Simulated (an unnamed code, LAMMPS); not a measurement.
**What do other settings change for Ga2O3 with crystalline order left by the classical run (95 atoms)?**

Density of this cell: 6.19 g/cm³. The cell holds 95 atoms: 38 Ga and 57 O. Its edges and angles: a = 9.848 Å, b = 9.848 Å, c = 9.848 Å, α = 90.0°, β = 90.0°, γ = 90.0°. 95 atoms (38 Fe, 57 O) placed at random at 5.32 g/cm³, melted at 5000 K for 10 ps at fixed volume with the Morse and Coulomb pair potential with partial charges (Pedone, Malavasi, Menziani, Cormack and Segre, J. Phys. Chem. B 110, 11780 (2006)). Quenched from 5000 K to 300 K at 50 K/ps and fixed volume, held 5 ps, then minimised at fixed cell. Then Fe was replaced by Ga and the cell scaled by 1.003 (the potential has no terms for the new elements, so the cell is a start for a DFT relaxation).

Geometry: as built.

Reference run: Kohn-Sham DFT, PBE, PAW (set soft_2), plane waves (unnamed code), cutoff 420 eV, Γ point, fixed occupations.

- r.m.s. force component: 0.3293 eV/Å
- pressure: -3.014 GPa
- gap (highest filled to lowest empty level): 0.6528 eV
- SCF cycles: 9
- time: 16 s on 4 threads of AMD EPYC 9R14 (Zen 4), shared host

**Question.** The same geometry is run again with each of these changes. How far do the results move, and how long does each run take?
- functional HSE06
- functional r2SCAN (500 eV)
- functional LDA
- functional PBE0
- functional PBEsol
- functional B3LYP
- accuracy = "high", scf.mixing.algorithm = "anderson", scf.mixing.beta = 0.2 and scf.mixing.ndim = 4

Differences are against the plane-wave reference (Kohn-Sham DFT, PBE, PAW (set soft_2), plane waves), whose r.m.s. force component is 0.329 eV/Å. Energies are set beside the reference only for runs with its functional, potentials and electron count. Times are for 4 threads of AMD EPYC 9R14 (Zen 4), shared host. The reference's time includes grids, which some other runs skip.

```tsv
run	Δ force, r.m.s. (meV/Å)	share of r.m.s. force (%)	Δ energy (meV/atom)	Δ pressure (GPa)	Δ gap (eV)	cycles	time	host memory (GiB)
reference	-	-	-	-	-	9	16 s	1.7
functional HSE06	106	32.3	-	-9.60	1.65	22	4.1 min	4.1
functional r2SCAN (500 eV)	83.4	25.3	-	-9.02	0.577	9	25 s	2.9
functional LDA	95.2	28.9	-	-13.5	-0.0712	10	14 s	1.6
functional PBE0	107	32.4	-	-9.77	2.39	22	4.2 min	4.1
functional PBEsol	38.6	11.7	-	-7.20	-0.0603	10	14 s	1.7
functional B3LYP	101	30.5	-	-3.68	1.97	23	4.2 min	4.1
accuracy = "high", scf.mixing.algorithm = "anderson", scf.mixing.beta = 0.2 and scf.mixing.ndim = 4	0.012	0.0035	0	0	0	17	21 s	1.7
```

Among the changes of functional, dispersion, potentials or spin set against this reference, functional PBE0 moves the forces most, by 107 meV/Å r.m.s. (32 %). The setting accuracy = "high", scf.mixing.algorithm = "anderson", scf.mixing.beta = 0.2 and scf.mixing.ndim = 4 changes forces by 0.012 meV/Å r.m.s. The gap changes by +1.65 eV with HSE06. 

[Logs are printed without paths, hosts, clocks, repeated set-up lines and the standing remarks that a program may print on its own settings, such as how far it seeks lower states.]

[Hosts, paths, dates, database ids (printed as entryN), source tags and the programs' standing remarks are cut or masked in the printed files.]
